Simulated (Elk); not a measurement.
# LiVS2: magnetism against a distortion at fixed volume

How does a distortion at fixed volume change the magnetic state of LiVS2?

Main program and level: Elk 11.2.3 (patched build); PBEsol with U = 4.10 eV, J = 0.90 eV on V d; all-electron APW+lo, Dirac cores, scalar-relativistic bands.

### 1. The starting structure

The structure is trigonal, space group P-3m1 (No. 164). Conventional cell: a = 3.380 Å, b = 3.380 Å, c = 6.138 Å, α = 90.00°, β = 90.00°, γ = 120.00°. Nearest to Li lie 6 S at 2.54 Å. Nearest to V lie 6 S at 2.43 Å. S has 3 V at 2.43 Å and 3 Li at 2.54 Å nearest. Farther neighbours and most contacts between anions are not listed.

### 2. Factor 0.92, start ferro +

The series opens at one end, with each start in turn. A Hubbard term is added for the open shell, at a value in common use.

Lengths along c scale by the factor and those normal to it by its inverse root. Atoms keep their fractional places. The sphere radii are fixed at values that fit the tightest cell, so that all points share one basis rule.

Moments are seeded by fields in the spheres (the last three columns under atoms), set against the wanted direction and reduced each loop.

elk.in

```
! muffin-tin radii typed in the species files (bohr): S 2.159, V 2.3553, Li 1.7665
tasks
  0

xctype
  22

rgkmax
  7.0

nempty
  14

swidth
  0.003

reducebf
  0.6

epsengy
  1e-05

maxscl
  100

lmaxi
  3

spinpol
  .true.

sppath
  './'

avec
  6.65978484443 0.00000000000 0.00000000000
  -3.32989242221 5.76754285898 0.00000000000
  0.00000000000 0.00000000000 10.67138169152

atoms
  3
  'Li.in'
  1
  0.0000000000 0.0000000000 0.5000000000   0.000000 0.000000 0.000000
  'V.in'
  1
  0.0000000000 0.0000000000 0.0000000000   0.000000 0.000000 -0.200000
  'S.in'
  2
  0.3333333333 0.6666666667 0.2350000000   0.000000 0.000000 0.000000
  0.6666666667 0.3333333333 0.7650000000   0.000000 0.000000 0.000000

ngridk
  6 6 6

dft+u
  1 1
  2 2 0.150672 0.033074
```

Launch:

```
$ OMP_NUM_THREADS=2 elk
```

Numbers of over 12 decimals in the logs are rounded to 6 here.

Log:

```text
Warning(gndstate): forces or DFT+U at lmaxo under 8 : 6
  [figures from our tests cut]: type lmaxo 8 and lmaxapw 10

--- INFO.OUT ---
┌─────────────────────────┐
│ Elk code version 11.2.3 │
└─────────────────────────┘

All units are atomic (Hartree, Bohr, etc.)

┌─────────────────────────────────────────────────┐
│ Ground-state run starting from atomic densities │
└─────────────────────────────────────────────────┘

Lattice vectors :
   6.659784844       0.000000000       0.000000000
  -3.329892422       5.767542859       0.000000000
   0.000000000       0.000000000       10.67138169

Species : 1 (Li)
 parameters loaded from : Li.in
 name : lithium
 nuclear charge    :   -3.000000000
 electronic charge :    3.000000000
 atomic mass :    12652.66898
 muffin-tin radius :    1.766500000
 number of radial points in muffin-tin :    593
 inner part over the whole radius :   0.9866641740E-02
 number on inner part of muffin-tin    :    401
 approximate nuclear radius :   0.4000070961E-04
 number of mesh points to nuclear radius :    148
 atomic positions (lattice), magnetic fields (Cartesian) :
  1 :   0.00000000  0.00000000  0.00000000    0.00000000  0.00000000  0.00000000

Species : 2 (V)
 parameters loaded from : V.in
 name : vanadium
 nuclear charge    :   -23.00000000
 electronic charge :    23.00000000
 atomic mass :    92860.67382
 muffin-tin radius :    2.355300000
 number of radial points in muffin-tin :    993
 inner part over the whole radius :   0.9975594741E-02
 number on inner part of muffin-tin    :    699
 approximate nuclear radius :   0.6897515165E-04
 number of mesh points to nuclear radius :    327
 atomic positions (lattice), magnetic fields (Cartesian) :
  1 :   0.00000000  0.00000000  0.50000000    0.00000000  0.00000000 -0.20000000

Species : 3 (S)
 parameters loaded from : S.in
 name : sulphur
 nuclear charge    :   -16.00000000
 electronic charge :    16.00000000
 atomic mass :    58450.91931
 muffin-tin radius :    2.159000000
 number of radial points in muffin-tin :    793
 inner part over the whole radius :   0.9946863854E-02
 number on inner part of muffin-tin    :    554
 approximate nuclear radius :   0.6195814986E-04
 number of mesh points to nuclear radius :    251
 atomic positions (lattice), magnetic fields (Cartesian) :
  1 :   0.33333333 -0.33333333 -0.26500000    0.00000000  0.00000000  0.00000000
  2 :  -0.33333333  0.33333333  0.26500000    0.00000000  0.00000000  0.00000000

Total number of atoms per unit cell :    4
Total muffin-tin volume :    162.1300354
 ratio of muffin-tin to unit cell volume :   0.3955412616

Spin treatment :
 spin-polarised
 global magnetic field (Cartesian) :    0.000000000       0.000000000       0.000000000
 collinear magnetisation in z-direction

Number of Bravais lattice symmetries :   24
Number of crystal symmetries         :   12
Crystal has inversion symmetry
Real symmetric eigensolver will be used

k-point grid :      6     6     6
k-point offset :    0.000000000       0.000000000       0.000000000
k-point set is reduced with full crystal symmetry group
Total number of k-points :       34

Muffin-tin radius times maximum |G+k| :    7.000000000
 using average radius
Maximum |G+k| for APW functions       :    3.317614161
Maximum (1/2)|G+k|²                   :    5.503281862
Maximum |G| for potential and density :    12.00000000
Constant for pseudocharge density :    7
 order of it for each species :   14  14  14
 order of it for pair densities of each species (exact exchange by exxq0 0: 14) :    5  12  10
Radial integration step length :    1

G-vector grid sizes :     27    27    42
Number of G-vectors :    11927

Maximum angular momentum used for
 APW functions            :    8
 outer part of muffin-tin :    6
 inner part of muffin-tin :    3

Number of empty states         :     56
Total number of valence states :    142
Total number of core states    :     30

Third-order local-orbitals added for an l without core states : T
Total number of local-orbitals :     37

Exchange-correlation functional :     22     0     0
 PBEsol, Phys. Rev. Lett. 100, 136406 (2008)
 gradient requirement :    1
 generalised gradient approximation (GGA)

DFT+U calculation
 fully localised limit (FLL)
 see Phys. Rev. B 52, R5467 (1995)
 species : 2 (V), l = 2, U =   0.15067200, J =   0.03307400

Smearing type :    3
 Fermi-Dirac
Smearing width :   0.3000000000E-02
Effective electronic temperature (K) :    947.3250744

Mixing type :    3
 Broyden mixing, J. Phys. A: Math. Gen. 17, L317 (1984)

Kohn-Sham potential initialised from atomic data

┌──────────────────────────────┐
│ Self-consistent loop started │
└──────────────────────────────┘

┌─────────────────┐
│ Loop number : 1 │
└─────────────────┘

Energies :
 Fermi                       :     0.143697
 sum of occupied eigenvalues :     -1007.5161662064
 electron kinetic            :      1764.2419420540
 core electron kinetic       :      1648.2626230183
 Coulomb                     :     -3421.6876402296
 Coulomb potential           :     -2643.9507521191
 nuclear-nuclear             :     -269.04985326201
 electron-nuclear            :     -3668.1860643463
 Hartree                     :      515.54827737874
 Madelung                    :     -2099.7122641700
 xc potential                :     -127.74363226412
 xc effective B-field        :    -0.54960510180165E-01
 external B-field            :      0.000000
 exchange                    :     -93.454326708075
 correlation                 :     -2.726813
 DFT+U                       :     0.63122642814086E-01
 electron entropic           :    -0.30571220850378E-02
 total energy                :     -1753.5667726228
 (external B-field energy excluded from total)

Density of states at Fermi energy :    110.9617889
 (states/Hartree/unit cell)

Estimated indirect band gap :   0.2613397511E-03
 from k-point 6 to k-point 20
Estimated direct band gap   :   0.1497611740E-02
 at k-point 4

Charges :
 core                        :    30.00000000
 valence                     :    28.00000000
 interstitial                :    5.469120272
 muffin-tins (core leakage)
  species : 1 (Li)
   atom 1                    :    2.146176075     (   0.000000000    )
  species : 2 (V)
   atom 1                    :    21.18557938     ( -0.2210269407E-06)
  species : 3 (S)
   atom 1                    :    14.59956214     (  0.9470677827E-04)
   atom 2                    :    14.59956214     (  0.9470677827E-04)
 total in muffin-tins        :    52.53087973
 total calculated charge     :    57.99893734
 total charge                :    58.00000000
 error                       :   0.1062659112E-02

Moments :
 interstitial                :   0.2097079849
 muffin-tins
  species : 1 (Li)
   atom 1                    :   0.3107426062E-02
  species : 2 (V)
   atom 1                    :    1.607974412
  species : 3 (S)
   atom 1                    :  -0.1465532033E-01
   atom 2                    :  -0.1465532033E-01
 total in muffin-tins        :    1.581771197
 total moment                :    1.791479182

[... earlier loops left out ...]

┌──────────────────┐
│ Loop number : 30 │
└──────────────────┘

Energies :
 Fermi                       :     0.221836
 sum of occupied eigenvalues :     -1001.9995930046
 electron kinetic            :      1766.2094099542
 core electron kinetic       :      1648.1482346129
 Coulomb                     :     -3422.9765848556
 Coulomb potential           :     -2642.3062652050
 nuclear-nuclear             :     -269.04985326201
 electron-nuclear            :     -3672.4205892099
 Hartree                     :      518.49385761633
 Madelung                    :     -2101.8234522531
 xc potential                :     -125.81658247896
 xc effective B-field        :    -0.86155403010859E-01
 external B-field            :      0.000000
 exchange                    :     -93.617834630601
 correlation                 :     -2.726052
 DFT+U                       :     0.108845
 electron entropic           :    -0.13124731327533E-04
 total energy                :     -1753.0022294860
 (external B-field energy excluded from total)

Density of states at Fermi energy :   0.1864184028
 (states/Hartree/unit cell)

Estimated indirect band gap :   0.3260586813E-01
 from k-point 5 to k-point 34
Estimated direct band gap   :   0.4074588459E-01
 at k-point 1

Charges :
 core                        :    30.00000000
 valence                     :    28.00000000
 interstitial                :    5.423996544
 muffin-tins (core leakage)
  species : 1 (Li)
   atom 1                    :    2.147539869     (   0.000000000    )
  species : 2 (V)
   atom 1                    :    21.41652865     ( -0.2210321917E-06)
  species : 3 (S)
   atom 1                    :    14.50596747     (  0.9444374155E-04)
   atom 2                    :    14.50596747     (  0.9444374155E-04)
 total in muffin-tins        :    52.57600346
 total calculated charge     :    57.99899244
 total charge                :    58.00000000
 error                       :   0.1007556621E-02

Moments :
 interstitial                :   0.1930638808
 muffin-tins
  species : 1 (Li)
   atom 1                    :   0.2178876389E-02
  species : 2 (V)
   atom 1                    :    1.811522502
  species : 3 (S)
   atom 1                    :  -0.3318211205E-02
   atom 2                    :  -0.3318211205E-02
 total in muffin-tins        :    1.807064956
 total moment                :    2.000128836

┌──────────────────────────────┐
│ Self-consistent loop stopped │
└──────────────────────────────┘

Warning : forces or DFT+U at lmaxo under 8 : 6

Wrote STATE.OUT
```

Run time: 5.5 min. Hardware: 2 threads of Arm Neoverse V1, shared host; peak memory 0.19 GiB.

Spin moment in the muffin-tin sphere by atom:

| atom | spin moment in the muffin-tin sphere (μB) |
| --- | --- |
| Li1 | 0.00 |
| V2 | 1.81 |
| S3 | 0.00 |
| S4 | 0.00 |

Read from the output:

```yaml
density_of_states_at_the_fermi_level: 0.006851 states/eV/cell
moment_between_the_spheres: 0.1931 μB
magnetization: 2.000 μB
final_state: ferromagnetic
```

After 30 cycles the largest moment stands at 1.81 μB.

### 3. Factor 0.92, start no spin polarisation

Edit elk.in of step 2 so:

```diff
@@ -16,5 +16,2 @@
 
-reducebf
-  0.6
-
 epsengy
@@ -27,5 +24,2 @@
   3
-
-spinpol
-  .true.
 
@@ -46,3 +40,3 @@
   1
-  0.0000000000 0.0000000000 0.0000000000   0.000000 0.000000 -0.200000
+  0.0000000000 0.0000000000 0.0000000000   0.000000 0.000000 0.000000
   'S.in'
```

Launch:

```
$ OMP_NUM_THREADS=2 elk
```

Log:

```text
Warning(gndstate): forces or DFT+U at lmaxo under 8 : 6
  [figures from our tests cut]: type lmaxo 8 and lmaxapw 10

--- INFO.OUT ---
┌─────────────────────────┐
│ Elk code version 11.2.3 │
└─────────────────────────┘

All units are atomic (Hartree, Bohr, etc.)

┌─────────────────────────────────────────────────┐
│ Ground-state run starting from atomic densities │
└─────────────────────────────────────────────────┘

Lattice vectors :
   6.659784844       0.000000000       0.000000000
  -3.329892422       5.767542859       0.000000000
[...]
species : 2 (V)
   atom 1                    :    21.40712426     ( -0.2210351475E-06)
  species : 3 (S)
   atom 1                    :    14.46854072     (  0.9371109408E-04)
   atom 2                    :    14.46854072     (  0.9371109408E-04)
 total in muffin-tins        :    52.49200931
 total calculated charge     :    57.99900180
 total charge                :    58.00000000
 error                       :   0.9981998690E-03

┌──────────────────────────────┐
│ Self-consistent loop stopped │
└──────────────────────────────┘

Warning : forces or DFT+U at lmaxo under 8 : 6

Wrote STATE.OUT

[key lines of the parts left out:]
total energy                :     -1752.9549361844
```

It took 2.4 min on 2 threads; peak memory 0.17 GiB.

Numbers from this step:

```yaml
density_of_states_at_the_fermi_level: 2.905 states/eV/cell
final_state: non-magnetic (no spin polarisation)
```

It lies 1287 meV a seeded atom over the parallel start.

### 4. Factor 1.08, start ferro +

The other end of the series.

Edit elk.in of step 3 so:

```diff
@@ -16,2 +16,5 @@
 
+reducebf
+  0.6
+
 epsengy
@@ -25,2 +28,5 @@
 
+spinpol
+  .true.
+
 sppath
@@ -29,5 +35,5 @@
 avec
-  6.65978484443 0.00000000000 0.00000000000
-  -3.32989242221 5.76754285898 0.00000000000
-  0.00000000000 0.00000000000 10.67138169152
+  6.14670307895 0.00000000000 0.00000000000
+  -3.07335153947 5.32320101586 0.00000000000
+  0.00000000000 0.00000000000 12.52727415961
 
@@ -40,3 +46,3 @@
   1
-  0.0000000000 0.0000000000 0.0000000000   0.000000 0.000000 0.000000
+  0.0000000000 0.0000000000 0.0000000000   0.000000 0.000000 -0.200000
   'S.in'
```

Launch:

```
$ OMP_NUM_THREADS=2 elk
```

Log:

```text
Warning(gndstate): forces or DFT+U at lmaxo under 8 : 6
  [figures from our tests cut]: type lmaxo 8 and lmaxapw 10

--- INFO.OUT ---
┌─────────────────────────┐
│ Elk code version 11.2.3 │
└─────────────────────────┘

All units are atomic (Hartree, Bohr, etc.)

┌─────────────────────────────────────────────────┐
│ Ground-state run starting from atomic densities │
└─────────────────────────────────────────────────┘

Lattice vectors :
   6.146703079       0.000000000       0.000000000
  -3.073351539       5.323201016       0.000000000
[...]
error                       :   0.7257031660E-03

Moments :
 interstitial                :   0.2322879080
 muffin-tins
  species : 1 (Li)
   atom 1                    :   0.2759988671E-02
  species : 2 (V)
   atom 1                    :    1.825342526
  species : 3 (S)
   atom 1                    :  -0.1115347454E-01
   atom 2                    :  -0.1115347454E-01
 total in muffin-tins        :    1.805795565
 total moment                :    2.038083473

┌──────────────────────────────┐
│ Self-consistent loop stopped │
└──────────────────────────────┘

Warning : forces or DFT+U at lmaxo under 8 : 6

Wrote STATE.OUT

[key lines of the parts left out:]
total energy                :     -1752.9871170741
```

The job ended after 7.6 min (2 threads; peak memory 0.19 GiB).

This step gave:

| Quantity | Value |
| --- | --- |
| density of states at the Fermi level | 0.9624 states/eV/cell |
| moment between the spheres | 0.2323 μB |
| magnetization | 2.038 μB |
| final state | ferromagnetic |
| largest moment | 1.825 μB |

After 41 cycles the largest moment stands at 1.83 μB.

### 5. A faulty input

A slip in the input shows what the program catches and what it lets pass.

Edit elk.in of step 2 so:

```diff
@@ -1,2 +1 @@
-! muffin-tin radii typed in the species files (bohr): S 2.159, V 2.3553, Li 1.7665
 tasks
@@ -31,2 +30,8 @@
 
+mixtype
+  0
+
+beta0
+  0.002
+
 sppath
@@ -35,5 +40,5 @@
 avec
-  6.65978484443 0.00000000000 0.00000000000
-  -3.32989242221 5.76754285898 0.00000000000
-  0.00000000000 0.00000000000 10.67138169152
+  6.38784121907 0.00000000000 0.00000000000
+  -3.19392060954 5.53203277103 0.00000000000
+  0.00000000000 0.00000000000 11.59932792557
```

Launch:

```
$ OMP_NUM_THREADS=2 elk
```

Log:

```text
┌─────────────────────────┐
│ Elk code version 11.2.3 │
└─────────────────────────┘

All units are atomic (Hartree, Bohr, etc.)

┌─────────────────────────────────────────────────┐
│ Ground-state run starting from atomic densities │
└─────────────────────────────────────────────────┘

Lattice vectors :
   6.387841219       0.000000000       0.000000000
  -3.193920610       5.532032771       0.000000000
   0.000000000       0.000000000       11.59932793

Species : 1 (Li)
 muffin-tin radius :    1.800000000
 atomic positions (lattice), magnetic fields (Cartesian) :
  1 :   0.00000000  0.00000000  0.00000000    0.00000000  0.00000000  0.00000000

Species : 2 (V)
 muffin-tin radius :    2.366627132
 atomic positions (lattice), magnetic fields (Cartesian) :
  1 :   0.00000000  0.00000000  0.50000000    0.00000000  0.00000000 -0.20000000

Species : 3 (S)
 muffin-tin radius :    2.169408204
 atomic positions (lattice), magnetic fields (Cartesian) :
  1 :   0.33333333 -0.33333333 -0.26500000    0.00000000  0.00000000  0.00000000
  2 :  -0.33333333  0.33333333  0.26500000    0.00000000  0.00000000  0.00000000

Total number of atoms per unit cell :    4
Total muffin-tin volume :    165.4874099
 ratio of muffin-tin to unit cell volume :   0.4037320952

Spin treatment :
 spin-polarised
 global magnetic field (Cartesian) :    0.000000000       0.000000000       0.000000000
 collinear magnetisation in z-direction

Number of Bravais lattice symmetries :   24
Number of crystal symmetries         :   12
Crystal has inversion symmetry
Real symmetric eigensolver will be used

k-point grid :      6     6     6
k-point offset :    0.000000000       0.000000000       0.000000000
k-point set is reduced with full crystal symmetry group
Total number of k-points :       34

Muffin-tin radius times maximum |G+k| :    7.000000000
 using average radius
Maximum |G+k| for APW functions       :    3.292009390
Maximum (1/2)|G+k|²                   :    5.418662913
Maximum |G| for potential and density :    12.00000000
Constant for pseudocharge density :    7
 order of it for each species :   14  14  14
 order of it for pair densities of each species (exact exchange by exxq0 0: 14) :    5  12  10
Radial integration step length :    1

G-vector grid sizes :     25    25    45
Number of G-vectors :    11973

Maximum angular momentum used for
 APW functions            :    8
 outer part of muffin-tin :    6

Number of empty states         :     56
Total number of valence states :    142
Total number of core states    :     30

Third-order local-orbitals added for an l without core states : T
Total number of local-orbitals :     37

Exchange-correlation functional :     22     0     0
 PBEsol, Phys. Rev. Lett. 100, 136406 (2008)
 gradient requirement :    1
 generalised gradient approximation (GGA)

DFT+U calculation
 fully localised limit (FLL)
 see Phys. Rev. B 52, R5467 (1995)
 species : 2 (V), l = 2, U =   0.15067200, J =   0.03307400

Smearing type :    3
 Fermi-Dirac
Smearing width :   0.3000000000E-02
Effective electronic temperature (K) :    947.3250744

Mixing type :    0
 Linear mixing

Kohn-Sham potential initialised from atomic data

┌──────────────────────────────┐
│ Self-consistent loop started │
└──────────────────────────────┘

[... earlier loops left out ...]

┌──────────────────┐
│ Loop number : 28 │
└──────────────────┘

[key lines of the parts left out:]
total energy                :     -1753.4973405100
```

It took 5 min on 2 threads; peak memory 0.17 GiB.

The run was cut off at its time limit.

The fault put into the input: linear mixing far too weak.

After 27 loops the RMS change of the potential stands at 6e+00 Ha, falling at every loop but slowly.

Each cycle moves so little that the limit comes first; a larger step or a mixer with history is the cure.

### 6. All points

The largest sphere moment, ferro + by c at fixed volume:

| c at fixed volume (factor) | largest sphere moment, ferro + (μB) |
| --- | --- |
| 0.9200 | 1.81 |
| 0.9600 | 1.80 |
| 1.0000 | 1.79 |
| 1.0400 | 1.79 |
| 1.0800 | 1.83 |

Table of energy less that of the parallel start, no spin polarisation by c at fixed volume:

| c at fixed volume (factor) | energy less that of the parallel start, no spin polarisation (meV a seeded atom) |
| --- | --- |
| 0.9200 | 1287 |
| 0.9600 | 1174 |
| 1.0000 | 1048 |
| 1.0400 | 906 |
| 1.0800 | 757 |

### 7. Outcome

| Property | Result |
| --- | --- |
| moment, parallel start | 1.79 to 1.83 μB |
| states met from spin-polarised starts | ferromagnetic |

The moment of the parallel start goes from 1.81 μB at 0.92 to 1.83 μB at 1.08. The spinless run goes from 1287 to 757 meV a seeded atom against the parallel start. With a GGA and lmaxo under 10 this build's totals carry angular errors that reach some ten meV an atom in oxides, so smaller differences are in doubt. Under a U a part-filled d shell can order its orbitals; no such lower state was searched for, and the cell's symmetry can forbid it.

[Logs and program files are shortened in this print: banners, set-up blocks, solver, clock and traceback lines can be left out without a mark of their own.]

[Logs are printed without paths, hosts, clocks, repeated set-up lines and the standing remarks that a program may print on its own settings, such as how far it seeks lower states.]

[Hosts, paths, dates, database ids (printed as entryN), source tags and the programs' standing remarks are cut or masked in the printed files.]

[Where a cell is said to come from a database of computed structures, the database is the Materials Project.]
